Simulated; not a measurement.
**Charge state 0 of H_F in LiF (Fm-3m)**

Aim: the structure, spin and electronic states of H_F in LiF (Fm-3m) with charge 0. The model is a cell of 64 host atoms with 1 F taken out and 1 H put in.

Method: plane-wave PAW DFT, r2SCAN; relaxation and single points of a defect supercell.

## (1) The starting structure

The cell holds 64 atoms: 32 Li, 31 F and 1 H. Cell: a = 7.979 Å, b = 7.979 Å, c = 7.979 Å, α = 90.0°, β = 90.0°, γ = 90.0°. It derives from LiF (space group Fm-3m). Nearest the centre at fractional (0.250, 0.500, 0.500): H31 at 0.00 Å, Li12 at 1.99 Å, Li25 at 1.99 Å, Li19 at 1.99 Å, Li27 at 1.99 Å, Li28 at 1.99 Å, Li57 at 1.99 Å, F21 at 2.82 Å.

Coordinates:

```xyz
64
Lattice="7.9793 0.0000 0.0000 0.0000 7.9793 0.0000 0.0000 0.0000 7.9793" Properties=species:S:1:pos:R:3 pbc="T T T"
Li    0.0000    0.0000    0.0000
Li    0.0000    1.9948    1.9948
Li    1.9948    0.0000    1.9948
Li    1.9948    1.9948    0.0000
F     0.0000    0.0000    1.9948
F     0.0000    1.9948    0.0000
F     1.9948    0.0000    0.0000
F     1.9948    1.9948    1.9948
Li    0.0000    0.0000    3.9896
Li    0.0000    1.9948    5.9845
Li    1.9948    0.0000    5.9845
Li    1.9948    1.9948    3.9896
F     0.0000    0.0000    5.9845
F     0.0000    1.9948    3.9896
F     1.9948    0.0000    3.9896
F     1.9948    1.9948    5.9845
Li    0.0000    3.9896    0.0000
Li    0.0000    5.9845    1.9948
Li    1.9948    3.9896    1.9948
Li    1.9948    5.9845    0.0000
F     0.0000    3.9896    1.9948
F     0.0000    5.9845    0.0000
F     1.9948    3.9896    0.0000
F     1.9948    5.9845    1.9948
Li    0.0000    3.9896    3.9896
Li    0.0000    5.9845    5.9845
Li    1.9948    3.9896    5.9845
Li    1.9948    5.9845    3.9896
F     0.0000    3.9896    5.9845
F     0.0000    5.9845    3.9896
H     1.9948    3.9896    3.9896
F     1.9948    5.9845    5.9845
Li    3.9896    0.0000    0.0000
Li    3.9896    1.9948    1.9948
Li    5.9845    0.0000    1.9948
Li    5.9845    1.9948    0.0000
F     3.9896    0.0000    1.9948
F     3.9896    1.9948    0.0000
F     5.9845    0.0000    0.0000
F     5.9845    1.9948    1.9948
Li    3.9896    0.0000    3.9896
Li    3.9896    1.9948    5.9845
Li    5.9845    0.0000    5.9845
Li    5.9845    1.9948    3.9896
F     3.9896    0.0000    5.9845
F     3.9896    1.9948    3.9896
F     5.9845    0.0000    3.9896
F     5.9845    1.9948    5.9845
Li    3.9896    3.9896    0.0000
Li    3.9896    5.9845    1.9948
Li    5.9845    3.9896    1.9948
Li    5.9845    5.9845    0.0000
F     3.9896    3.9896    1.9948
F     3.9896    5.9845    0.0000
F     5.9845    3.9896    0.0000
F     5.9845    5.9845    1.9948
Li    3.9896    3.9896    3.9896
Li    3.9896    5.9845    5.9845
Li    5.9845    3.9896    5.9845
Li    5.9845    5.9845    3.9896
F     3.9896    3.9896    5.9845
F     3.9896    5.9845    3.9896
F     5.9845    3.9896    3.9896
F     5.9845    5.9845    5.9845
```

Known beforehand: the electronic dielectric constant, 2.09, and the static one, 9.00, computed on the host (DFPT, PBEsol, on the r2SCAN cell), and a cell off the functional's own equilibrium shifts the ionic part.

The cell's shortest repeat is 8.0 Å.

## (2) Geometry, r2SCAN

Each atom starts 0.05 Å or so off its site in a random direction: a symmetric start keeps its symmetry, and would miss off-centre moves and Jahn–Teller distortions. Forces are taken at the zone centre alone.

File q0.relax_smeared/input.yaml:

```yaml
crystal:
  lattice:
    - [3.98963446, 0.0, 0.0]
    - [0.0, 3.98963446, 0.0]
    - [0.0, 0.0, 3.98963446]
  atoms:
    - { symbol: Li, position: [0.0, 0.0, 0.0] }
    - { symbol: Li, position: [0.0, 0.5, 0.5] }
    - { symbol: Li, position: [0.5, 0.0, 0.5] }
    - { symbol: Li, position: [0.5, 0.5, 0.0] }
    - { symbol: F, position: [0.0, 0.0, 0.5] }
    - { symbol: F, position: [0.0, 0.5, 0.0] }
    - { symbol: F, position: [0.5, 0.0, 0.0] }
    - { symbol: F, position: [0.5, 0.5, 0.5] }
  supercell: [2, 2, 2]
  defects: [{ substitution: { at: 30, symbol: H } }]
basis:
  ecutwfc: 500
  xc_grid: 2
hamiltonian:
  xc: r2scan
kpoints:
  mp_grid: { grid: [1, 1, 1] }
scf:
  occupations: { method: fermi_dirac, width: 0.01 }
  max_iter: 60
output:
  forces: true
  charged_corrections: { epsilon: 2.09, static_epsilon: 9.0 }
relax:
  f_tol: 0.01
  max_steps: 80
  random_displacement: { amplitude: 0.05, seed: 7 }
checkpoint:
  write: "../q0.relax_smeared.run"
  compress: false
  write_wavefunctions: true
  write_every: 100000
```

Started as:

```console
> dft run input.yaml --threads 4 --pin off --max-ram 7536MiB --backend cpu --events-out ev --progress --plain --runs-dir out
```

Numbers of over 12 decimals in the logs are rounded to 6 here.

The log of the run:

```text
[... repeated set-up lines and file paths are left out, and long positions are rounded to six places ...]
Engine: dft, x86_64-unknown-linux-gnu
Pseudopotentials: kind: paw
Pseudopotential: Li, paw, valence charge 3, recommended cutoff 500 eV (meta_gga), Li.paw
Pseudopotential: F, paw, valence charge 7, recommended cutoff 500 eV (meta_gga), F.paw
Pseudopotential: H, paw, valence charge 1, recommended cutoff 500 eV (meta_gga), H.paw
Functional definition: r2SCAN
  parameter k0 = 0.174
  parameter k1 = 0.065
  parameter a1 = 4.9479
  exchange = r2scan_x(k0 = k0, k1 = k1, a1 = a1)
  correlation = r2scan_c
Crystal: 64 atoms, lattice volume = 508.030 Å³
Basis set: ecut = 500 eV, 12965 PW (Γ), exchange–correlation on 120×120×120 points (8 copies of the dense FFT grid, shifted against one another)
Bands: 221, of which v1, the nominal top of the filled ones, is band 157 counted from 1 (156 counted from 0)
Symmetry: 1 space group operations
k-points: 1
Non-local potential: Li, projectors of the file, l = 0: 3, l = 1: 2, l = 2: 1
Non-local potential: F, projectors of the file, l = 0: 2, l = 1: 2, l = 2: 1
Non-local potential: H, projectors of the file, l = 0: 2, l = 1: 1
PAW form: soft (Blöchl's): semilocal exchange-correlation on the pseudo side does not see the compensation charge
PAW frozen core: F, regenerated for the run's functional (the file was generated under x = pbe(κ = 0.804, μ = 0.219515), c = pbe(β = 0.066725))
PAW one-centre angular grid: Li, 302 points (default); XC on 327 of its mesh's 2665 points in the sphere
PAW one-centre angular grid: F, 302 points (default); XC on 160 Gauss nodes
PAW one-centre angular grid: H, 302 points (default); XC on 160 Gauss nodes
Initial density: superposition of atomic densities (neutral atoms: chi_scale 0, normalization atom), corrected by the library's trained network
Initial wavefunctions: pseudopotential atomic-orbital guess
Functional: x = r2scan, c = r2scan; τ floored in thin density (d = 2e-4 eV/Å³)
SCF iter   1: F=—  HF=-31788.256427 eV  |F-HF|=—  |Δ(HF+E_count)|=         —  Δρ=7.62e-3  dr2=2.61e-1  dr2_τ=1.07e0  ethr=1.77e-3  ⟨swp⟩=5.0  Hψ=869  notcnv=0  defer=41
preconditioner: auto → Resta (q_TF=auto, 2.518 Å⁻¹)  ε∞=2.4  [insulator: Δε(μ)=8.200 eV  Ē_g=22.003 eV  σ=0.010 eV  W_gap=1.00  n_scr=146 (ndim 8)  ℏωp=26.0 eV  f_vac=0.000  D(μ)=0.00/eV (n_scr^D=0)  ε∞_Penn≈2.4]
SCF iter   2: F=—  HF=-31789.617234 eV  |F-HF|=—  |Δ(HF+E_count)|=    1.36e0  Δρ=3.69e-3  dr2=2.98e-2  dr2_τ=6.85e-3  ethr=8.30e-5  ⟨swp⟩=3.0  Hψ=396  notcnv=0  defer=56
SCF iter   3: F=—  HF=-31789.617933 eV  |F-HF|=—  |Δ(HF+E_count)|=   6.98e-4  Δρ=1.32e-3  dr2=5.39e-3  dr2_τ=6.68e-4  ethr=9.49e-6  ⟨swp⟩=2.0  Hψ=173  notcnv=0  defer=56
SCF iter   4: F=—  HF=-31789.617045 eV  |F-HF|=—  |Δ(HF+E_count)|=   8.88e-4  Δρ=1.81e-4  dr2=7.05e-5  dr2_τ=1.68e-5  ethr=1.72e-6  ⟨swp⟩=2.0  Hψ=267  notcnv=0  defer=56
SCF iter   5: F=—  HF=-31789.616915 eV  |F-HF|=—  |Δ(HF+E_count)|=   1.30e-4  Δρ=4.36e-5  dr2=5.10e-6  dr2_τ=1.05e-6  ethr=2.25e-8  ⟨swp⟩=2.0  Hψ=279  notcnv=0  defer=56
SCF iter   6: F=-31789.616915 eV  HF=-31789.616916 eV  |F-HF|=4.13e-7  |Δ(HF+E_count)|=   1.12e-6  Δρ=1.56e-5  dr2=6.95e-7  dr2_τ=9.14e-8  ethr=7.96e-10  ⟨swp⟩=3.0  Hψ=536  notcnv=0
SCF 1 converged in 6 iterations: F = -31789.616915 eV  dr2 = 6.95e-7
  greatest PAW one-centre occupation: 0.999 electrons in one spin orbital (limit 2), on the Li atom at site 42 (counted from 0), in its partial waves of l = 0
relax step   1: F+E_penalty+E_count = -31789.61691531 eV  Δ(F+E_penalty+E_count) = +0.000e0 eV  max|allowed force component| = 4.572e-1 eV/Å  Δτ_max = 0.0000 Å  (6 SCF iters, dr2 threshold 2.50e-6 eV, accepted)
[... the SCF cycles and remarks between the steps are left out from here to the last step ...]
relax step   2: F+E_penalty+E_count = -31789.83708965 eV  Δ(F+E_penalty+E_count) = -2.202e-1 eV  max|allowed force component| = 2.563e-1 eV/Å  Δτ_max = 0.0671 Å  (6 SCF iters, dr2 threshold 1.31e-5 eV, accepted)
relax step   3: F+E_penalty+E_count = -31790.01772281 eV  Δ(F+E_penalty+E_count) = -1.806e-1 eV  max|allowed force component| = 1.034e-2 eV/Å  Δτ_max = 0.0508 Å  (7 SCF iters, dr2 threshold 4.10e-6 eV, accepted)
relax step   4: F+E_penalty+E_count = -31790.01772327 eV  Δ(F+E_penalty+E_count) = -4.582e-7 eV  max|allowed force component| = 1.033e-2 eV/Å  Δτ_max = 0.0000 Å  (3 SCF iters, accepted)
SCF iter   1: F=—  HF=-31790.017744 eV  |F-HF|=—  |Δ(HF+E_count)|=         —  Δρ=3.40e-4  dr2=2.61e-4  dr2_τ=2.83e-3  ethr=1.00e-6  ⟨swp⟩=4.0  Hψ=481  notcnv=0  defer=56
SCF iter   2: F=—  HF=-31790.018145 eV  |F-HF|=—  |Δ(HF+E_count)|=   4.01e-4  Δρ=1.90e-4  dr2=8.92e-5  dr2_τ=1.09e-5  ethr=8.31e-8  ⟨swp⟩=2.0  Hψ=385  notcnv=0  defer=56
SCF iter   3: F=—  HF=-31790.018035 eV  |F-HF|=—  |Δ(HF+E_count)|=   1.10e-4  Δρ=4.45e-5  dr2=4.79e-6  dr2_τ=8.77e-7  ethr=2.84e-8  ⟨swp⟩=2.0  Hψ=259  notcnv=0  defer=56
SCF iter   4: F=—  HF=-31790.018035 eV  |F-HF|=—  |Δ(HF+E_count)|=   4.00e-8  Δρ=1.81e-5  dr2=6.27e-7  dr2_τ=1.04e-7  ethr=1.53e-9  ⟨swp⟩=2.0  Hψ=288  notcnv=0  defer=56
SCF iter   5: F=-31790.018035 eV  HF=-31790.018035 eV  |F-HF|=2.12e-8  |Δ(HF+E_count)|=   3.48e-7  Δρ=5.86e-6  dr2=9.46e-8  dr2_τ=1.23e-8  ethr=3.18e-11  ⟨swp⟩=3.0  Hψ=539  notcnv=0
SCF 5 converged in 5 iterations: F = -31790.018035 eV  dr2 = 9.46e-8
relax step   5: F+E_penalty+E_count = -31790.01803535 eV  Δ(F+E_penalty+E_count) = -3.121e-4 eV  max|allowed force component| = 5.451e-4 eV/Å  Δτ_max = 0.0035 Å  (5 SCF iters, accepted)
NSCF: frozen V_eff on 1 k-points
the band table was solved once a step of the walk had ended and its energy, with any forces and stress, was formed, with the checks that follow a solve (1021 applications of the Hamiltonian). They found nothing against the state; [...]
iter 1 solved again at ethr=3.02e-11 eV; its pass at ethr=3.10e-3 eV (dr2=9.48e-8 eV) is discarded
SCF iter   1: F=—  HF=-31790.018035 eV  |F-HF|=—  |Δ(HF+E_count)|=         —  Δρ=5.86e-6  dr2=9.47e-8  dr2_τ=1.23e-8  ethr=3.02e-11  ⟨swp⟩=1.0  Hψ=617  notcnv=0
SCF iter   2: F=-31790.018035 eV  HF=-31790.018035 eV  |F-HF|=1.15e-8  |Δ(HF+E_count)|=   6.14e-9  Δρ=2.17e-6  dr2=1.35e-8  dr2_τ=2.80e-9  ethr=3.02e-11  ⟨swp⟩=3.0  Hψ=507  notcnv=0
SCF 6 converged in 2 iterations: F = -31790.018035 eV  dr2 = 1.35e-8
NSCF: frozen V_eff on 1 k-points
the band table was solved once a step of the walk had ended and its energy, with any forces and stress, was formed, with the checks that follow a solve (762 applications of the Hamiltonian). They found nothing against the state; [...]
SCF converged after 2 iterations
Free energy (F): -31790.018035 eV
Harris-Foulkes:  -31790.018035 eV  (|F-HF|=1.15e-8)
Internal energy: -31790.018035 eV  (E = F + TS)
E sigma→0 (E₀):  -31790.018035 eV
Fermi energy:    6.886543 eV
--- Per-component energies (eV) ---
  E_band       = -4030.388998
  E_kinetic    = 7246.750916
  E_local      = -20189.682201  (includes V_loc(G=0)·N_el)
  E_nonlocal   = 1198.763334
  E_hartree    = 7123.783716
  E_xc         = -2846.524016
  E_vxc        = -4162.449853  (∫ρ·V_xc dr)
  E_paw        = -7000.760197  (= ΣΔE_a)
  E_vpaw       = -2672.401945  (= ΣTr[D̂ρ^β])
  E_aug_tail   = 0.035197  (compensation charges beyond the density's cutoff)
  E_vtau       = 301.028139  (kinetic-family band-sum trace: ∫τ·v_τ [+ j·A + Jᵃ·Aᵃ] dr)
  E_ewald      = -17321.411648
  E_core_change = -0.973137  (= ΣΔE_core)
  E_smearing   = -0.000000  (= −TS)
  E_closure    = -0.000000  (closes the sum)
  Σ components = -31790.018035   (vs F -31790.018035, Δ=0.00e0)
--- Forces (eV/Å), atoms counted from 1 ---
  atom   1  Li     0.00018711    -0.00004640     0.00028268
  atom   2  Li    -0.00001127     0.00011590     0.00000322
  [... 9 atoms left out ...]
  atom  12  Li     0.00010723    -0.00025398    -0.00002420
  [... 1 atom left out ...]
  atom  14  F     -0.00004731     0.00030501    -0.00011767
  [... 1 atom left out ...]
  atom  16  F      0.00004897     0.00010171    -0.00000581
  [... 2 atoms left out ...]
  atom  19  Li    -0.00005872    -0.00024224     0.00008857
  [... 1 atom left out ...]
  atom  21  F     -0.00017459     0.00020228     0.00013671
  [... 3 atoms left out ...]
  atom  25  Li     0.00006251    -0.00014164    -0.00006293
  [... 1 atom left out ...]
  atom  27  Li     0.00004891    -0.00019547     0.00023091
  atom  28  Li     0.00014383    -0.00035207    -0.00014001
  [... 2 atoms left out ...]
  atom  31  H     -0.00009910    -0.00020100    -0.00003527
  [... 25 atoms left out ...]
  atom  57  Li     0.00048138    -0.00018849    -0.00016864
  [... 7 atoms left out ...]
  max |Σ_I F_I| component: 1.74e-3 eV/Å
--- Band table (eV) ---
  k-point 0: bands = ["-41.3641", "-41.3257", "-41.3256", "-41.3239", [... 213 left out ...] "19.5608", "19.5608", "19.5618", "19.6216"]
--- Relaxed structure (5 steps of the walk, 5 accepted, 0 SCFs on fresh bases) ---
  F+E_penalty+E_count = -31790.01803535 eV   max|allowed force component| = 5.451e-4 eV/Å
  atoms:
    - { symbol: Li, position: [0.000494, -0.000691, -0.000120] }
    - { symbol: Li, position: [0.000676, 0.249437, 0.250031] }
    [... 9 atoms left out ...]
    - { symbol: Li, position: [0.250544, 0.248196, 0.499890] }
    [... 1 atom left out ...]
    - { symbol: F, position: [0.000345, 0.249161, 0.499900] }
    [... 1 atom left out ...]
    - { symbol: F, position: [0.250515, 0.249164, 0.750073] }
    [... 2 atoms left out ...]
    - { symbol: Li, position: [0.250554, 0.499309, 0.248758] }
    [... 1 atom left out ...]
    - { symbol: F, position: [0.000359, 0.499331, 0.249730] }
    [... 3 atoms left out ...]
    - { symbol: Li, position: [-0.000575, 0.499303, 0.499895] }
    [... 1 atom left out ...]
    - { symbol: Li, position: [0.250546, 0.499307, 0.751013] }
    - { symbol: Li, position: [0.250548, 0.750437, 0.499898] }
    [... 2 atoms left out ...]
    - { symbol: H, position: [0.250551, 0.499320, 0.499897] }
    [... 25 atoms left out ...]
    - { symbol: Li, position: [0.501653, 0.499313, 0.499898] }
    [... 7 atoms left out ...]
```

It took 10 s on 4 threads of AMD EPYC 9R45, shared host; peak memory 0.92 GiB.

Step by step:

| step | energy less that of the first step (eV) | largest force component (eV/Å) |
| --- | --- | --- |
| 1 | 0.0000 | 0.4572 |
| 2 | -0.2202 | 0.2563 |
| 3 | -0.4008 | 0.0103 |
| 4 | -0.4008 | 0.0103 |
| 5 | -0.4011 | 0.0005 |

The largest force component ends at 0.0005 eV/Å, within the tolerance of 0.01 eV/Å. The energy fell by 0.40 eV, counted from the randomly displaced start.

Neighbours of H31 at the end:

| atom | distance (Å) |
| --- | --- |
| Li57 | 2.004 |
| Li27 | 2.004 |
| Li28 | 2.004 |
| Li12 | 2.004 |
| Li25 | 2.004 |
| Li19 | 2.004 |
| F46 | 2.823 |
| F53 | 2.823 |
| F16 | 2.823 |
| F61 | 2.823 |
| F8 | 2.823 |
| F62 | 2.823 |
| F24 | 2.823 |
| F21 | 2.823 |
| F32 | 2.823 |
| F14 | 2.823 |

[end of part 1 of 2]

[Logs are printed without paths, hosts, clocks, repeated set-up lines and the standing remarks that a program may print on its own settings, such as how far it seeks lower states.]

[Hosts, paths, dates, database ids (printed as entryN), source tags and the programs' standing remarks are cut or masked in the printed files.]

[A defect's name tells the site on which it was built; relaxed atoms can leave that site.]

[For some hosts the program warned that the k-mesh of the response run may be too coarse for force constants and the static dielectric constant; such warnings are not shown here.]
